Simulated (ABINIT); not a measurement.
# Ga2O3 (R-3c): changed settings of a GW run in ABINIT, part 2 of 2

A base run on Ga2O3 (R-3c), then changed inputs.

ABINIT 10.8.3; PBE and many-body steps on it, plane waves. Known limits of the many-body steps: not at the basis limit; exchange with frozen shells missing; no spin-orbit coupling.

So far. Step 3 (Base): The gap on the mesh goes from 2.86 eV to 3.74 eV, a correction of +0.88 eV. Step 4 (No symmetry in the self-energy): Against G0W0 in ABINIT (4×4×4 mesh, 136 bands, screening to 108.8 eV, Godby-Needs plasmon pole), the gap moves by +0.000 eV.

### 6. Fewer bands in the self-energy

Level of this step: G0W0 on PBE, plane waves, norm-conserving pseudopotentials (ABINIT).

run.abi

```
acell 3*1.0 Angstrom
rprim 
  2.498699193881 1.442624652211 4.483549768500
  -2.498699193881 1.442624652211 4.483549768500
  0.000000000000 -2.885249304422 4.483549768500
ntypat 2
znucl 31 8
natom 10
typat 1 1 1 1 2 2 2 2 2 2
xred 
  0.855585580000 0.855585580000 0.855585580000
  0.644414420000 0.644414420000 0.644414420000
  0.144414420000 0.144414420000 0.144414420000
  0.355585580000 0.355585580000 0.355585580000
  0.750000000000 0.446832820000 0.053167180000
  0.446832820000 0.053167180000 0.750000000000
  0.053167180000 0.750000000000 0.446832820000
  0.250000000000 0.553167180000 0.946832820000
  0.946832820000 0.250000000000 0.553167180000
  0.553167180000 0.946832820000 0.250000000000
pp_dirpath "pseudos"
pseudos "Ga.upf, O.upf"
ecut 36
ngkpt 4 4 4
nshiftk 1
shiftk 0 0 0
kptopt 1
chksymbreak 0
istwfk *1
occopt 1
irdwfk 1
optdriver 4
nband 50
gwcalctyp 0
ecutsigx 36
symsigma 1
nkptgw 2
kptgw 
  0.2500000000 0.0000000000 0.0000000000
  0.0000000000 0.0000000000 0.0000000000
bdgw 
  43 46
  43 46
ecuteps 4
irdscr 1
ppmodel 1
indata_prefix "in"
outdata_prefix "out"
tmpdata_prefix "tmp"
```

Run with:

```
$ OMP_NUM_THREADS=1 mpirun -n 16 abinit run.abi > log
```

The log of the run:

```text
.Version 10.8.3 of ABINIT. v10.8.2 released Aug 2026.

 Symmetries : space group R-3 c (#167); Bravais hR (rhombohedral)
[... echo of the input left out ...]
== DATASET  1 ==================================================================
-   mpi_nproc: 16, omp_nthreads: 1 (-1 if OMP is not activated)

--- !DatasetInfo
iteration_state: {dtset: 1, }
dimensions: {natom: 10, nkpt: 13, mband: 50, nsppol: 1, nspinor: 1, nspden: 1, mpw: 6773, }
cutoff_energies: {ecut:  36.0, pawecutdg:  -1.0, }
electrons: {nelect:   8.80000000E+01, charge:   0.00000000E+00, occopt:   1.00000000E+00, tsmear:   1.00000000E-02, }

 SIGMA: Calculation of the GW corrections

 Based on a program developped by R.W. Godby, V. Olevano, G. Onida, and L. Reining.
 Incorporated in ABINIT by V. Olevano, G.-M. Rignanese, and M. Torrent.
.Using double precision arithmetic ; gwpc =  8

[... cell and pseudopotentials left out ...]
--------------------------------------------------------------------------------

 ==== K-mesh for the wavefunctions ====
 Number of points in the irreducible wedge :    13
[... list of points left out ...]
 Together with 12 symmetry operations and time-reversal symmetry
 yields    64 points in the full Brillouin Zone.

 ==== Q-mesh for screening function ====
 Number of points in the irreducible wedge :    13
[... list of points left out ...]
 Together with 12 symmetry operations and time-reversal symmetry
 yields    64 points in the full Brillouin Zone.

 vcoul_init : cutoff-mode = AUXILIARY_FUNCTION
 q-points for optical limit:   1
     1)      0.000010    0.000020    0.000030
 setmesh: FFT mesh size selected  =    60x   60x   60
          total number of points  =       216000

 Number of electrons calculated from density =   88.0000; Expected =   88.0000
[...]
number of omega for Sigma on real axis              0
 max omega for Sigma on real axis  [eV]           0.00
 zcut for avoiding poles [eV]                     0.10

 EPSILON^-1 parameters (SCR file):
 dimension of the eps^-1 matrix on file            265
 dimension of the eps^-1 matrix used               265
 number of plane-waves for wavefunctions          6773
 number of bands                                   136
 number of q-points in IBZ                          13
 number of frequencies                               2
 number of real frequencies                          1
 number of imag frequencies                          1

 matrix elements of self-energy operator (all in [eV])

 Perturbative Calculation

--- !SelfEnergy_ee
iteration_state: {dtset: 1, }
kpoint     : [   0.250,    0.000,    0.000, ]
spin       : 1
KS_gap     :    4.421
QP_gap     :    6.179
Delta_QP_KS:    1.758
data: !SigmaeeData |
     Band     E0 <VxcDFT>   SigX SigC(E0)      Z dSigC/dE  Sig(E)    E-E0       E
       43   4.197 -20.450 -25.584   6.235   0.816  -0.225 -19.551   0.898   5.095
       44   4.345 -20.698 -25.756   6.250   0.817  -0.224 -19.724   0.974   5.319
       45   8.766 -17.110 -12.964  -0.975   0.862  -0.161 -14.378   2.732  11.498
[...]
--- !SelfEnergy_ee
iteration_state: {dtset: 1, }
kpoint     : [   0.000,    0.000,    0.000, ]
spin       : 1
KS_gap     :    3.068
QP_gap     :    4.427
Delta_QP_KS:    1.359
data: !SigmaeeData |
     Band     E0 <VxcDFT>   SigX SigC(E0)      Z dSigC/dE  Sig(E)    E-E0       E
[...]
45   7.205 -15.665 -11.708  -1.366   0.868  -0.152 -13.416   2.249   9.454
       46  11.055 -16.831 -11.575  -1.301   0.869  -0.150 -13.393   3.439  14.494

== END DATASET(S) ==============================================================
================================================================================

 -outvars: echo values of variables after computation  --------
           etotal      0.0000000000E+00
            nband          50
             nkpt          13
          spgroup         167
 [... the other variables as echoed above ...]

 Calculation completed.
```

The job ended after 17 s (16 MPI ranks of Arm Neoverse N1, shared host; peak memory 5.8 GiB; 4.4 min of CPU time).

This step gave:

```yaml
g0w0_gap_on_the_points_computed: 4.135 eV
starting_gap_on_the_mesh: 2.860 eV
k_of_the_valence_top: 0.25, 0, 0
k_of_the_conduction_bottom: 0, 0, 0
z_at_the_valence_top: 0.817
z_at_the_conduction_bottom: 0.868
least_direct_g0w0_gap_on_the_computed_points: 4.427 eV
```

### 7. Exchange cutoff

Changes to run.abi since step 6:

```diff
@@ -32,5 +32,5 @@
 optdriver 4
-nband 50
+nband 136
 gwcalctyp 0
-ecutsigx 36
+ecutsigx 10.8
 symsigma 1
```

The log of the run:

```text
.Version 10.8.3 of ABINIT. v10.8.2 released Aug 2026.

 Symmetries : space group R-3 c (#167); Bravais hR (rhombohedral)
[... echo of the input left out ...]
== DATASET  1 ==================================================================
-   mpi_nproc: 16, omp_nthreads: 1 (-1 if OMP is not activated)

--- !DatasetInfo
iteration_state: {dtset: 1, }
dimensions: {natom: 10, nkpt: 13, mband: 136, nsppol: 1, nspinor: 1, nspden: 1, mpw: 6773, }
cutoff_energies: {ecut:  36.0, pawecutdg:  -1.0, }
electrons: {nelect:   8.80000000E+01, charge:   0.00000000E+00, occopt:   1.00000000E+00, tsmear:   1.00000000E-02, }

 SIGMA: Calculation of the GW corrections

 Based on a program developped by R.W. Godby, V. Olevano, G. Onida, and L. Reining.
 Incorporated in ABINIT by V. Olevano, G.-M. Rignanese, and M. Torrent.
.Using double precision arithmetic ; gwpc =  8

[... cell and pseudopotentials left out ...]
--------------------------------------------------------------------------------

 ==== K-mesh for the wavefunctions ====
 Number of points in the irreducible wedge :    13
[... list of points left out ...]
 Together with 12 symmetry operations and time-reversal symmetry
 yields    64 points in the full Brillouin Zone.

 ==== Q-mesh for screening function ====
 Number of points in the irreducible wedge :    13
[... list of points left out ...]
 Together with 12 symmetry operations and time-reversal symmetry
 yields    64 points in the full Brillouin Zone.

 vcoul_init : cutoff-mode = AUXILIARY_FUNCTION
 q-points for optical limit:   1
     1)      0.000010    0.000020    0.000030
 setmesh: FFT mesh size selected  =    48x   48x   48
          total number of points  =       110592

 Number of electrons calculated from density =   88.0000; Expected =   88.0000
[...]
number of omega for Sigma on real axis              0
 max omega for Sigma on real axis  [eV]           0.00
 zcut for avoiding poles [eV]                     0.10

 EPSILON^-1 parameters (SCR file):
 dimension of the eps^-1 matrix on file            265
 dimension of the eps^-1 matrix used               265
 number of plane-waves for wavefunctions          6773
 number of bands                                   136
 number of q-points in IBZ                          13
 number of frequencies                               2
 number of real frequencies                          1
 number of imag frequencies                          1

 matrix elements of self-energy operator (all in [eV])

 Perturbative Calculation

--- !SelfEnergy_ee
iteration_state: {dtset: 1, }
kpoint     : [   0.250,    0.000,    0.000, ]
spin       : 1
KS_gap     :    4.421
QP_gap     :    5.433
Delta_QP_KS:    1.013
data: !SigmaeeData |
     Band     E0 <VxcDFT>   SigX SigC(E0)      Z dSigC/dE  Sig(E)    E-E0       E
       43   4.197 -20.450 -25.124   4.948   0.801  -0.249 -20.231   0.219   4.416
       44   4.345 -20.698 -25.273   4.955   0.801  -0.248 -20.393   0.305   4.650
       45   8.766 -17.110 -12.755  -2.774   0.834  -0.199 -15.792   1.318  10.084
[...]
--- !SelfEnergy_ee
iteration_state: {dtset: 1, }
kpoint     : [   0.000,    0.000,    0.000, ]
spin       : 1
KS_gap     :    3.068
QP_gap     :    3.756
Delta_QP_KS:    0.688
data: !SigmaeeData |
     Band     E0 <VxcDFT>   SigX SigC(E0)      Z dSigC/dE  Sig(E)    E-E0       E
[...]
45   7.205 -15.665 -11.605  -3.013   0.843  -0.186 -14.783   0.882   8.087
       46  11.055 -16.831 -11.340  -3.461   0.834  -0.199 -15.139   1.692  12.747

== END DATASET(S) ==============================================================
================================================================================

 -outvars: echo values of variables after computation  --------
           etotal      0.0000000000E+00
            nband         136
             nkpt          13
          spgroup         167
 [... the other variables as echoed above ...]

 Calculation completed.
```

Run time: 21 s. Hardware: 16 MPI ranks; peak memory 4.5 GiB; 5.6 min of CPU time.

This step gave:

```yaml
g0w0_gap_on_the_points_computed: 3.437 eV
starting_gap_on_the_mesh: 2.860 eV
k_of_the_valence_top: 0.25, 0, 0
k_of_the_conduction_bottom: 0, 0, 0
z_at_the_valence_top: 0.801
z_at_the_conduction_bottom: 0.843
least_direct_g0w0_gap_on_the_computed_points: 3.756 eV
```

### 8. Contour deformation on a plasmon-pole file

Changes to run.abi since step 7:

```diff
@@ -33,4 +33,4 @@
 nband 136
-gwcalctyp 0
-ecutsigx 10.8
+gwcalctyp 2
+ecutsigx 36
 symsigma 1
@@ -45,3 +45,2 @@
 irdscr 1
-ppmodel 1
 indata_prefix "in"
```

The log of the run:

```text
.Version 10.8.3 of ABINIT. v10.8.2 released Aug 2026.

 Symmetries : space group R-3 c (#167); Bravais hR (rhombohedral)
================================================================================
 Values of the parameters that define the memory need of the present run
     intxc =       0    ionmov =       0      iscf =       7    lmnmax =       6
     lnmax =       6     mgfft =      60  mpssoang =       3    mqgrid =    3001
     natom =      10  nloc_mem =       1    nspden =       1   nspinor =       1
    nsppol =       1      nsym =      12    n1xccc =    2501    ntypat =       2
    occopt =       1   xclevel =       2
-    mband =         136        mffmem =           1         mkmem =           1
       mpw =        6773          nfft =      216000          nkpt =          13
================================================================================
  Rough estimation (10% accuracy) of disk space for files :
================================================================================

--------------------------------------------------------------------------------
------------- Echo of variables that govern the present computation ------------
--------------------------------------------------------------------------------
 -outvars: echo values of preprocessed input variables --------
            acell      1.8897261259E+00  1.8897261259E+00  1.8897261259E+00 Bohr

             bdgw          43      46      43      46
      chksymbreak           0
             ecut      3.60000000E+01 Hartree
          ecuteps      4.00000000E+00 Hartree
         ecutsigx      3.60000000E+01 Hartree
          ecutwfn      3.60000000E+01 Hartree
-          fftalg         312
        gwcalctyp           2
           irdscr           1
[...]
setmesh: FFT mesh size selected  =    60x   60x   60
          total number of points  =       216000

 Number of electrons calculated from density =   88.0000; Expected =   88.0000
 average of density, n =  0.134476
 r_s =    1.2108
 omega_plasma =   35.3735 [eV]

 === KS Band Gaps ===
  >>>> For spin  1
   Minimum direct gap =   3.0683 [eV], located at k-point      :   0.0000  0.0000  0.0000
   Fundamental gap    =   2.8600 [eV], Top of valence bands at :   0.2500  0.0000  0.0000
                                       Bottom of conduction at :   0.0000  0.0000  0.0000
 SIGMA fundamental parameters:
 CONTOUR DEFORMATION
 number of plane-waves for SigmaX                 6773
 number of plane-waves for SigmaC and W            265
 number of plane-waves for wavefunctions          6773
 number of bands                                   136
 number of independent spin polarizations            1
 number of spinorial components                      1
 number of k-points in IBZ                          13
 number of q-points in IBZ                          13
 number of symmetry operations                      12
 number of k-points in BZ                           64
 number of q-points in BZ                           64
 number of frequencies for dSigma/dE                 9
 frequency step for dSigma/dE [eV]                0.25
 number of omega for Sigma on real axis              0
 max omega for Sigma on real axis  [eV]           0.00
 zcut for avoiding poles [eV]                     0.10

 EPSILON^-1 parameters (SCR file):
 dimension of the eps^-1 matrix on file            265
 dimension of the eps^-1 matrix used               265
 number of plane-waves for wavefunctions          6773
 number of bands                                   136
 number of q-points in IBZ                          13
 number of frequencies                               2
 number of real frequencies                          1
 number of imag frequencies                          1

 matrix elements of self-energy operator (all in [eV])

 Perturbative Calculation

--- !ERROR
message: |
    Fatal error

--- !ERROR
message: |
    Fatal error

--- from the log ---
Fatal error
```

Elapsed: 11 s, on 16 MPI ranks; peak memory 5.1 GiB.

The run stopped with an error after 11 s.

The fault put into this input: contour deformation on a plasmon-pole file.

### 9. Side by side

Times are wall times on 16 MPI ranks of Arm Neoverse N1, shared host, good to a factor of about two. A run's time includes the screening step that it read.

```csv
run,mesh,bands,screening cutoff (eV),DFT gap (eV),gap on the mesh (eV),direct (eV),ε∞ used,time
base,4×4×4,136,108.8,2.860,3.738,4.027,4.21,10 min
no symmetry in the self-energy,4×4×4,136,108.8,2.860,3.738,4.027,4.21,11 min
scissors in G,4×4×4,136,108.8,2.860,3.784,4.073,4.21,10 min
fewer bands in the self-energy,4×4×4,50,108.8,2.860,4.135,4.427,4.21,10 min
exchange cutoff,4×4×4,136,108.8,2.860,3.437,3.756,4.21,10 min
```

### 10. Outcome

```yaml
base: 3.738 eV
no_symmetry_in_the_self_energy: 3.738 eV
scissors_in_g: 3.784 eV
fewer_bands_in_the_self_energy: 4.135 eV
exchange_cutoff: 3.437 eV
known_limits: not at the basis limit; exchange with frozen shells missing; no spin-orbit coupling
```

No symmetry in the self-energy: no change against base (keys changed: symsigma). Scissors in G: +0.046 eV against base (keys changed: mbpt_sciss). Fewer bands in the self-energy: +0.397 eV against base (keys changed: nband). Exchange cutoff: −0.301 eV against base (keys changed: ecutsigx). Bands and cutoff are finite, so the gap is not at the basis limit. The miss can reach some tenths of an eV and take either sign; the mesh is an error of its own. In the G0W0 runs levels were corrected at 2 k points alone, so a gap called «on the mesh» is the least over those, and an edge elsewhere would be missed. The norm-conserving file of at least one element keeps a d shell over frozen s and p shells of the same row. Exchange with those shells is missing from the self-energy, an error of 0.3 to 0.9 eV in cases checked, whose sign depends on which edge lies on those atoms. The many-body steps are scalar-relativistic: spin-orbit coupling is not in them.

[Paths, hosts, dates, memory and timing lines, banners, echoed tables and standing remarks are left out of the program output.]

[Logs are printed without paths, hosts, clocks, repeated set-up lines and the standing remarks that a program may print on its own settings, such as how far it seeks lower states.]

[Runs of the session that timed out or met a known fault of the program may be left out.]

[Hosts, paths, dates, database ids (printed as entryN), source tags and the programs' standing remarks are cut or masked in the printed files.]

[G0W0 gaps are taken among the corrected bands and points alone; a level outside them can change the order at an edge.]

[Where the unnamed code stands beside ABINIT at settings called matched, ABINIT's density can come from a denser mesh and the files from another edition; pairs whose starting gaps differed by over 0.03 eV were left out, so agreement reads better than it is.]
